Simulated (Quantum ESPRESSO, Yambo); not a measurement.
A series of runs on CdWO4 (P2/c).

```xyz
12
Lattice="5.0400 0.0000 0.0000 0.0000 5.8701 0.0000 -0.1310 0.0000 5.0824" Properties=species:S:1:pos:R:3 pbc="T T T"
Cd    2.4873    4.0932    1.2706
Cd    2.4218    1.7769    3.8118
W    -0.0327    1.0481    1.2706
W    -0.0982    4.8220    3.8118
O     0.8926    0.5606    4.8303
O     3.9510    0.5606    2.7933
O     4.0164    5.3095    0.2521
O     0.9581    5.3095    2.2891
O     1.1694    2.1737    1.9511
O     3.8051    2.1737    0.5901
O     3.7396    3.6964    3.1313
O     1.1039    3.6964    4.4923
```

The cell and positions come from the Crystallography Open Database and are kept as given unless a step says otherwise. Spin-orbit coupling is left out unless a run names it.

Gaps on the mesh. One mesh (4×2×2), Godby-Needs plasmon pole, 216 bands in every cell; hydrostatic strain per length. Fractional positions are the same in all cells, though this structure has free coordinates, so these are clamped-ion slopes. Program: Yambo 5.3.0.

```tsv
run	strain (%)	LDA gap (eV)	G0W0 gap (eV)
-2 %	-2	3.220	5.105
-1 %	-1	3.109	4.955
+0 %	0	2.998	4.802
+2 %	2	2.772	4.491
```

**Question.** Fit the last column against the strain by a parabola and predict the withheld run, +1 % (strain = 1). How good is the prediction?

A parabola y = a + b x + c x² by least squares on 4 rows; the slopes between neighbouring rows, -0.1498, -0.1528 and -0.1558 eV per %, show how far the series bends.

G0W0: 4.803 −0.1536 x −0.00117 x² eV, with an r.m.s. residual of 0.000 eV. It predicts 4.648 eV; the run gave 4.647 eV, a miss of −0.001 eV, 0 % of the range of the series. The prediction is good.

At zero strain the slopes are −112 (LDA) and −154 (G0W0) meV per %. A change of 1 % in length is 3 % in volume, so the volume deformation potential of this gap is -5.12 eV in G0W0.

Limits: not at the basis limit; d shell near the gap, gap tends to lie low; no spin-orbit coupling; coarse k mesh.

Wall times in the study that this comes from, which may hold more runs than are used here (LDA, CdWO4, 12 atoms, cutoff 94 Ry), on shared hosts:

| program | run | k-mesh | bands | screening cutoff | frequencies | hardware | runs | wall time |
| --- | --- | --- | --- | --- | --- | --- | --- | --- |
| Quantum ESPRESSO's pw.x | SCF | 4×4×4 | – | – | – | 8 MPI ranks of AMD EPYC 7R43 (Zen 3) | 5 | 2.1 to 2.9 min each |
| Quantum ESPRESSO's pw.x | states at fixed density | 4×2×2 | 216 | – | – | 8 MPI ranks of AMD EPYC 7R43 (Zen 3) | 5 | 62 to 78 s each |

Each time is that of one step. Some steps read the files of earlier runs, which need not all be listed here.

[Paths, hosts, dates, memory and timing lines, banners, echoed tables and standing remarks are left out of the program output.]

[Logs are printed without paths, hosts, clocks, repeated set-up lines and the standing remarks that a program may print on its own settings, such as how far it seeks lower states.]

[Runs of the session that timed out or met a known fault of the program may be left out.]

[Hosts, paths, dates, database ids (printed as entryN), source tags and the programs' standing remarks are cut or masked in the printed files.]

[This study's Quantum ESPRESSO runs used version 7.5.]
